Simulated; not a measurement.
## GaAs (F-43m): optical mode 2 T2, moving along [001] against strain, fitted and tested on a withheld row

System: GaAs (F-43m), 1 Ga and 1 As in the cell. From the study “GaAs (F-43m): modes against uniaxial strain along [110]”.

Method: DFT PBE, scalar-relativistic, plane waves, PAW; PAW set soft_1. Settings shared by all rows: cutoff 420 eV, 12×12×12 k-mesh, Gaussian occupations, smearing width 0.02 eV. These are harmonic frequencies at zero temperature: anharmonic shifts, linewidths and thermal expansion are left out. Only the zone centre was solved, so an instability at another wavevector cannot show here.

Optical modes are counted from below at rest and tracked from member to member by their patterns, and modes that stay within 0.3 cm⁻¹ of each other stand once; labels, where given, are those at rest; the edges not held and the atoms are relaxed in each cell; all runs use 12×12×12 k points and Gaussian smearing of 0.02 eV.

Computed values, one withheld:

```csv
strain (%),"optical mode 2 T2, moving along [001] (cm⁻¹)"
-4,259.02
-3,257.56
-2,255.64
-1,?
0,251.90
1,250.08
2,248.23
3,246.45
4,244.73
```

Choose a law, fit it, and give the withheld optical mode 2 T2, moving along [001] (strain = -1 %).

**Law.** A mode that keeps its pattern shifts smoothly with strain, linearly at first; a cubic holds the slope and its change. In symbols, ω = c0 + c1 x + c2 x² + c3 x³, x in %, with optical mode 2 T2, moving along [001] in cm⁻¹.

**Fit.** Least squares on 8 rows gives c0 = 251.958, c1 = -1.8967, c2 = -0.002842 and c3 = 0.0066758.

```csv
strain (%),computed,fit,computed − fit
-4,259.02,259.072,-0.052
-3,257.56,257.442,0.118
-2,255.64,255.687,-0.047
0,251.90,251.958,-0.058
1,250.08,250.065,0.015
2,248.23,248.207,0.023
3,246.45,246.423,0.027
4,244.73,244.753,-0.023
```

At zero strain the mode shifts by -1.9 cm⁻¹, or -0.753 %, for each percent of strain.

**Prediction.** At strain = -1 % the law predicts 253.845 cm⁻¹. The computed value is 253.74 cm⁻¹, 0.105 below the prediction (under 0.1 % of it). The row lies between fitted rows, so this is an interpolation. The miss is 1.9 times the rms residual of the fit, 0.055.

Wall times in the study that this comes from, which may hold more runs than are used here (PBE, GaAs, 2 atoms, k-mesh 12×12×12, cutoff 420 eV), all on 4 threads of Arm Neoverse V2, shared host:

| run | runs | wall time |
| --- | --- | --- |
| cell relaxation | 10 | 3.1 to 21 s each |
| DFPT phonons | 9 | 11 to 50 s each |

[Logs are printed without paths, hosts, clocks, repeated set-up lines and the standing remarks that a program may print on its own settings, such as how far it seeks lower states.]

[Hosts, paths, dates, database ids (printed as entryN), source tags and the programs' standing remarks are cut or masked in the printed files.]
